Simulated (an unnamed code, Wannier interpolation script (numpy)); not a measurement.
**LaHg: Hall response under strain**

Aim: follow the Hall conductivities of LaHg as the cell is strained.

Main program and level: unnamed code; PBE, plane waves, spinors with spin–orbit coupling; Wannier interpolation.

Report form: the programs' logs are mostly left out.

### 1. The starting structure

The structure is cubic, space group Pm-3m (No. 221). Conventional cell: a = 3.864 Å, b = 3.864 Å, c = 3.864 Å, α = 90.00°, β = 90.00°, γ = 90.00°. La has 8 Hg at 3.35 Å nearest. Nearest to Hg lie 8 La at 3.35 Å. Farther neighbours are not listed.

As a file:

```cif
data_structure
_symmetry_space_group_name_H-M 'P 1'
_symmetry_Int_Tables_number 1
_cell_length_a 3.8640
_cell_length_b 3.8640
_cell_length_c 3.8640
_cell_angle_alpha 90.000
_cell_angle_beta 90.000
_cell_angle_gamma 90.000
_cell_volume 57.69
loop_
_atom_site_label
_atom_site_type_symbol
_atom_site_fract_x
_atom_site_fract_y
_atom_site_fract_z
_atom_site_occupancy
La1 La 0.50000 0.50000 0.50000 1
Hg2 Hg 0.00000 0.00000 0.00000 1
```

The cell is taken from the Crystallography Open Database. 

### 2. The state with spin–orbit coupling, the unnamed code

A spin Hall current needs spin–orbit coupling here, so the states are spinors from the start. The run fixes the density and the energy scale for the windows of the Wannier step. A path through the zone is solved too, as a test for the model.

Contents of input.yaml:

```yaml
crystal:
  lattice:
    - [3.864, 0.0, 0.0]
    - [0.0, 3.864, 0.0]
    - [0.0, 0.0, 3.864]
  atoms:
    - { symbol: La, position: [0.5, 0.5, 0.5] }
    - { symbol: Hg, position: [0.0, 0.0, 0.0] }
kpoints:
  mp_grid: { grid: [6, 6, 6] }
  band_path:
    path:
      - [0.0, 0.0, 0.0]
      - [0.0, 0.5, 0.0]
      - [0.5, 0.5, 0.0]
      - [0.0, 0.0, 0.0]
      - [0.5, 0.5, 0.5]
      - [0.0, 0.5, 0.0]
    npoints: 15
scf:
  occupations: { method: fermi_dirac, width: 0.05 }
  n_extra_bands: 37
  max_iter: 120
hamiltonian:
  xc: pbe
magnetization:
  noncollinear: true
  spin_orbit: true
output:
  write_bands: true
  eigenvalues: true
checkpoint:
  write: ck
```

On the command line:

```sh
$ dft run input.yaml --threads 4 --pin off --max-ram 9216MiB --backend cpu --events-out ev --progress --plain --runs-dir out
```

It took 9.5 s on 4 threads of Intel Xeon Platinum 8488C (Sapphire Rapids), shared host; peak memory 0.77 GiB.

Numbers from this step:

- Fermi energy: 13.61 eV

The run, held to time reversal, converged; its Fermi energy lies at 13.61 eV on this program's zero.

### 3. Overlaps and projections

The dense sums are done on a tight-binding model made from this coarse mesh. The frozen window covers the Fermi energy, where the model has to be best; the outer window reaches high to give the trial orbitals states to project on.

Trial orbitals: La 6s, La 6p, La 5d, La 4f, Hg 6s, Hg 6p and Hg 5d (50 spinor functions). The windows are counted from the Fermi energy of the run before: outer to 26.4 eV above it, frozen to 3.0 eV.

input.yaml, the sections that differ from step 2:

```yaml
kpoints:
  mp_grid: { grid: [6, 6, 6] }
checkpoint:
  read: ck
output:
  wannier:
    kmesh: [4, 4, 4]
    projections:
      - { species: La, l: s, shell: 6 }
      - { species: La, l: p, shell: 6 }
      - { species: La, l: d, shell: 5 }
      - { species: La, l: f, shell: 4 }
      - { species: Hg, l: s, shell: 6 }
      - { species: Hg, l: p, shell: 6 }
      - { species: Hg, l: d, shell: 5 }
    seedname: w
    disentanglement:
      window: [5.08, 40.06]
      frozen_window: [5.08, 16.61]
      conv_tol: 1.0e-07
      mix: 1.0
    minimise: true
    conv_tol: 1.0e-05
    max_iter: 1500
    write_tb: true
# crystal, scf, hamiltonian, magnetization: as in step 2
```

It took 15 s on 4 threads; peak memory 0.85 GiB; 44 s of CPU time.

Read from the output:

```
gauge-invariant spread                         : 49.60 Å²
total spread                                   : 61.94 Å²
line searches of the spread                    : 68
subspace iterations                            : 63
mean miss of frozen states between mesh points : 0.002087 eV
```

The run warns that some states missed the solver's threshold; the test on the path below shows whether that reached the model.

### 4. Interpolation on dense meshes

Now the model is summed over the zone. Several meshes show the convergence; the finer ones use the symmetry of the state to skip equivalent points.

A script picks the subspace from the projections, lowers the spread by a short descent, and takes spin and orbital operators from the orthonormalised projections. Pairs of states closer than 0.02 eV are damped in the spin and orbital sums (the key broadening serves the optics alone). Meshes are rounded to multiples of the Wannier mesh, and the results are averaged over the point group, which imposes its zeros and equalities. The tops of the windows are set anew from the energies on the Wannier mesh. The key l_leaves_out drops the listed p shells from the orbital operator. 

Contents of berry.in:

```
seed = w
model = projections
fermi_energy = 13.61327
temperature = 300
threads = 4
electrons = 15
meshes = 20 20 20  44 44 44  64 64 64
reduce_mesh = true
outer_window = 5.08 39.56
frozen_window = 5.08 16.61
subspace_iterations = 15
spread_steps = 150
start = atomic
l_leaves_out = 2 6  # p shells of the metals
broadening = 0.1
bands_file = bands.tsv
path = 0 0 0  0 0.5 0  0.5 0.5 0  0 0 0  0.5 0.5 0.5  0 0.5 0
check_window = 1.5
```

On the command line:

```sh
$ python berry.py berry.in
```

It took 60 s on 4 threads; peak memory 0.48 GiB.

The model follows the run's bands within 1.5 eV of the Fermi energy to 11 meV r.m.s. and 46 meV at worst, inside the 50 and 400 meV that were set as limits.

On the meshes from coarse to fine the spin Hall component z:xy at 300 K reads 373, 352 and 351 (hbar/e) S/cm. The last step changes it by under 1 %, so at the Fermi energy the sum has settled for this model.

T = 300 K, mesh [64, 64, 64]. Spin Hall conductivity, z:xy = x:yz = y:zx against shift of the Fermi energy, zero at the neutral filling:

| shift of the Fermi energy (eV) | spin Hall conductivity, z:xy = x:yz = y:zx ((hbar/e) S/cm) |
| --- | --- |
| -1.50 | -37.1 |
| -1.40 | -41.9 |
| -1.35 | -41.4 |
| -1.25 | -34.8 |
| -1.20 | -28.8 |
| -1.10 | -10.2 |
| -1.00 | 16.7 |
| -0.95 | 31.3 |
| -0.85 | 56 |
| -0.75 | 74.9 |
| -0.70 | 83.2 |
| -0.60 | 97.2 |
| -0.55 | 103 |
| -0.45 | 117 |
| -0.35 | 134 |
| -0.30 | 145 |
| -0.20 | 180 |
| -0.10 | 271 |
| -0.05 | 338 |
| 0.00 | 351 |
| 0.05 | 295 |
| 0.10 | 218 |
| 0.20 | 37.8 |
| 0.30 | -97 |
| 0.35 | -90.6 |
| 0.45 | -22.4 |
| 0.55 | 14.4 |
| 0.60 | -13.5 |
| 0.70 | -120 |
| 0.75 | -198 |
| 0.85 | -412 |
| 0.95 | -477 |
| 1.00 | -318 |
| 1.10 | 159 |
| 1.20 | 358 |
| 1.25 | 322 |
| 1.35 | 200 |
| 1.40 | 48.9 |
| 1.50 | -790 |

### 5. The state with spin–orbit coupling, the unnamed code

The cell is changed (volume strain -0.060, counted from the unstrained cell), and the chain is run anew.

The cell differs from the one that the last finished run ended in (a 3.864 → 3.785 Å, b 3.864 → 3.785 Å, c 3.864 → 3.785 Å).

input.yaml, the sections that differ from step 3:

```yaml
crystal:
  lattice:
    - [3.78512072, 0.0, 0.0]
    - [0.0, 3.78512072, 0.0]
    - [0.0, 0.0, 3.78512072]
  atoms:
    - { symbol: La, position: [0.5, 0.5, 0.5] }
    - { symbol: Hg, position: [0.0, 0.0, 0.0] }
kpoints:
  mp_grid: { grid: [6, 6, 6] }
  band_path:
    path:
      - [0.0, 0.0, 0.0]
      - [0.0, 0.5, 0.0]
      - [0.5, 0.5, 0.0]
      - [0.0, 0.0, 0.0]
      - [0.5, 0.5, 0.5]
      - [0.0, 0.5, 0.0]
    npoints: 15
output:
  write_bands: true
  eigenvalues: true
checkpoint:
  write: ck
# scf, hamiltonian, magnetization: as in step 3
```

On the command line:

```sh
$ dft run input.yaml --threads 4 --pin off --max-ram 9216MiB --backend cpu --events-out ev --progress --plain --runs-dir out
```

Run time: 8.1 s. Hardware: 4 threads; peak memory 0.76 GiB.

Numbers from this step:

```
Fermi energy : 14.64 eV
```

The run, held to time reversal, converged; its Fermi energy lies at 14.64 eV on this program's zero.

### 6. Wannier functions

The Wannier step is made anew for this run.

Trial orbitals: La 6s, La 6p, La 5d, La 4f, Hg 6s, Hg 6p and Hg 5d (50 spinor functions). The windows are counted from the Fermi energy of the run before: outer to 27.6 eV above it, frozen to 3.0 eV.

input.yaml, the sections that differ from step 5:

```yaml
kpoints:
  mp_grid: { grid: [6, 6, 6] }
checkpoint:
  read: ck
output:
  wannier:
    kmesh: [4, 4, 4]
    projections:
      - { species: La, l: s, shell: 6 }
      - { species: La, l: p, shell: 6 }
      - { species: La, l: d, shell: 5 }
      - { species: La, l: f, shell: 4 }
      - { species: Hg, l: s, shell: 6 }
      - { species: Hg, l: p, shell: 6 }
      - { species: Hg, l: d, shell: 5 }
    seedname: w
    disentanglement: { window: [5.93, 42.21], frozen_window: [5.93, 17.64] }
# crystal, scf, hamiltonian, magnetization: as in step 5
```

It took 9.8 s on 4 threads; peak memory 0.82 GiB.

The run warns that some states missed the solver's threshold; the test on the path below shows whether that reached the model.

The run wrote the overlaps, projections and energies for the next step.

### 7. Sums over the zone

The script again builds its own model from the overlaps and sums it.

Contents of berry.in:

```
seed = w
model = projections
fermi_energy = 14.64261
temperature = 300
threads = 4
electrons = 15
meshes = 20 20 20  44 44 44  68 68 68
reduce_mesh = true
outer_window = 5.93 41.74
frozen_window = 5.93 17.64
subspace_iterations = 15
spread_steps = 150
start = atomic
broadening = 0.1
bands_file = bands.tsv
path = 0 0 0  0 0.5 0  0.5 0.5 0  0 0 0  0.5 0.5 0.5  0 0.5 0
check_window = 1.5
```

On the command line:

```sh
$ python berry.py berry.in
```

Run time: 62 s. Hardware: 4 threads; peak memory 0.48 GiB; 2.8 min of CPU time.

The model follows the run's bands within 1.5 eV of the Fermi energy to 15 meV r.m.s. and 68 meV at worst, inside the 50 and 400 meV that were set as limits.

On the meshes from coarse to fine the spin Hall component z:xy at 300 K reads 369, 416 and 418 (hbar/e) S/cm. The last step changes it by under 1 %.

### 8. SCF on spinors, the unnamed code

The cell is changed (axial strain +0.080, counted from the unstrained cell), and the chain is run anew.

The cell differs from the one that the last finished run ended in (a 3.785 → 3.718 Å, b 3.785 → 3.718 Å, c 3.785 → 4.173 Å).

input.yaml, the sections that differ from step 6:

```yaml
crystal:
  lattice:
    - [3.71813573, 0.0, 0.0]
    - [0.0, 3.71813573, 0.0]
    - [0.0, 0.0, 4.17312]
  atoms:
    - { symbol: La, position: [0.5, 0.5, 0.5] }
    - { symbol: Hg, position: [0.0, 0.0, 0.0] }
kpoints:
  mp_grid: { grid: [6, 6, 5] }
  band_path:
    path:
      - [0.0, 0.0, 0.0]
      - [0.0, 0.5, 0.0]
      - [0.5, 0.5, 0.0]
      - [0.0, 0.0, 0.0]
      - [0.0, 0.0, 0.5]
      - [0.0, 0.5, 0.5]
    npoints: 15
output:
  write_bands: true
  eigenvalues: true
checkpoint:
  write: ck
# scf, hamiltonian, magnetization: as in step 6
```

On the command line:

```sh
$ dft run input.yaml --threads 4 --pin off --max-ram 9216MiB --backend cpu --events-out ev --progress --plain --runs-dir out
```

Elapsed: 9.4 s, on 4 threads; peak memory 0.77 GiB; 36 s of CPU time.

This step gave:

```yaml
fermi_energy: 13.55 eV
```

The run, held to time reversal, converged; its Fermi energy lies at 13.55 eV on this program's zero.

### 9. Wannier functions

Trial orbitals: La 6s, La 6p, La 5d, La 4f, Hg 6s, Hg 6p and Hg 5d (50 spinor functions). The windows are counted from the Fermi energy of the run before: outer to 26.4 eV above it, frozen to 3.0 eV.

input.yaml, the sections that differ from step 8:

```yaml
kpoints:
  mp_grid: { grid: [6, 6, 5] }
checkpoint:
  read: ck
output:
  wannier:
    kmesh: [4, 4, 4]
    projections:
      - { species: La, l: s, shell: 6 }
      - { species: La, l: p, shell: 6 }
      - { species: La, l: d, shell: 5 }
      - { species: La, l: f, shell: 4 }
      - { species: Hg, l: s, shell: 6 }
      - { species: Hg, l: p, shell: 6 }
      - { species: Hg, l: d, shell: 5 }
    seedname: w
    disentanglement: { window: [5.06, 40.0], frozen_window: [5.06, 16.55] }
# crystal, scf, hamiltonian, magnetization: as in step 8
```

Wall time 14 s (4 threads); peak memory 0.84 GiB; 47 s of CPU time.

The run warns that some states missed the solver's threshold; the test on the path below shows whether that reached the model.

The run wrote the overlaps, projections and energies for the next step.

### 10. Interpolation on dense meshes

Contents of berry.in:

```
seed = w
model = projections
fermi_energy = 13.54517
temperature = 300
threads = 4
electrons = 15
meshes = 16 16 16  32 32 32  48 48 48
reduce_mesh = true
outer_window = 5.06 39.76
frozen_window = 5.06 16.55
subspace_iterations = 15
spread_steps = 150
start = atomic
broadening = 0.05
bands_file = bands.tsv
path = 0 0 0  0 0.5 0  0.5 0.5 0  0 0 0  0 0 0.5  0 0.5 0.5
check_window = 1.5
```

On the command line:

```sh
$ python berry.py berry.in
```

Elapsed: 56 s, on 4 threads; peak memory 0.51 GiB; 2.6 min of CPU time.

Counting electrons on the dense mesh moves the Fermi energy by +30 meV from the typed one; the mesh and smearing of the self-consistent run and the miss of the model all enter. All sums of the script use the moved value.

The model follows the run's bands within 1.5 eV of the Fermi energy to 13 meV r.m.s. and 79 meV at worst, inside the 50 and 400 meV that were set as limits.

On the meshes from coarse to fine the spin Hall component z:xy at 300 K reads 362, 365 and 358 (hbar/e) S/cm. The last step changes it by about 2 %, so at the Fermi energy the sum has settled for this model.

### 11. Side by side

| run | spin Hall conductivity ((hbar/e) S/cm) | miss along the path near the Fermi energy, r.m.s. (eV) | core-minutes |
| --- | --- | --- | --- |
| unstrained | 351 | 0.0109 | 5.6 |
| volume strain -0.060 | 418 | 0.0151 | 5.3 |
| axial strain +0.080 | 358 | 0.0129 | 5.3 |

The runs together, line z:xy. Table of spin Hall conductivity, z:xy by shift of the Fermi energy, zero at the neutral filling; values in (hbar/e) S/cm:

| shift of the Fermi energy (eV) | unstrained | volume strain -0.060 | axial strain +0.080 |
| --- | --- | --- | --- |
| -1.50 | -37.1 | -43.7 | 41.9 |
| -1.35 | -41.4 | -39.4 | 16.3 |
| -1.20 | -28.8 | -18.6 | -2.2 |
| -1.05 | 2.2 | 13.4 | 8.7 |
| -0.95 | 31.3 | 45.5 | 51.7 |
| -0.80 | 66.6 | 77.5 | 120 |
| -0.65 | 90 | 99.5 | 152 |
| -0.50 | 111 | 118 | 169 |
| -0.35 | 134 | 140 | 180 |
| -0.20 | 180 | 194 | 223 |
| -0.05 | 338 | 407 | 314 |
| 0.00 | 351 | 418 | 358 |
| 0.05 | 295 | 361 | 394 |
| 0.20 | 37.8 | 85.8 | 208 |
| 0.35 | -90.6 | -68.6 | 80.6 |
| 0.50 | 12.3 | -7.6 | -8.2 |
| 0.65 | -56.9 | -32.9 | -13.2 |
| 0.80 | -289 | -229 | -119 |
| 0.95 | -477 | -559 | -303 |
| 1.05 | -104 | -477 | -134 |
| 1.20 | 358 | 81.6 | 32.2 |
| 1.35 | 200 | 404 | -641 |
| 1.50 | -790 | 233 | -1421 |

The three components z:xy, x:yz and y:zx, in (ħ/e) S/cm:

| run | z:xy | x:yz | y:zx |
| --- | --- | --- | --- |
| unstrained | 351 | 351 | 351 |
| volume strain -0.060 | 418 | 418 | 418 |
| axial strain +0.080 | 358 | 161 | 60 |

### 12. Summary of results

| Item | Value |
| --- | --- |
| spin Hall conductivity z:xy, unstrained | 351 (hbar/e) S/cm |
| spin Hall conductivity z:xy, volume strain -0.060 | 418 (hbar/e) S/cm |
| spin Hall conductivity z:xy, axial strain +0.080 | 358 (hbar/e) S/cm |

What this shows: The component that moves most, y:zx, spans 60 to 418 (ħ/e) S/cm over the 3 runs whose values stand, and z:xy spans 351 to 418. Atoms moved with the cell and were not relaxed. The key l_leaves_out is set in some of the runs alone, so the orbital Hall values in their logs rest on different operators. Some of the Wannier steps also ran the program's own minimisation, which adds to their cost and isn't used in the sums. Axial strain changes the main axis by the stated share at fixed volume. Only the intrinsic part is computed; wherever there are carriers, scattering adds side-jump and skew parts of either sign.

[Logs and program files are shortened in this print: banners, set-up blocks, solver, clock and traceback lines can be left out without a mark of their own.]

[Logs are printed without paths, hosts, clocks, repeated set-up lines and the standing remarks that a program may print on its own settings, such as how far it seeks lower states.]

[Hosts, paths, dates, database ids (printed as entryN), source tags and the programs' standing remarks are cut or masked in the printed files.]

[Where a cell is said to come from a database of computed structures, the database is the Materials Project.]

[Lattice constants of own cells that a recipe calls measured were typed without a cited source.]
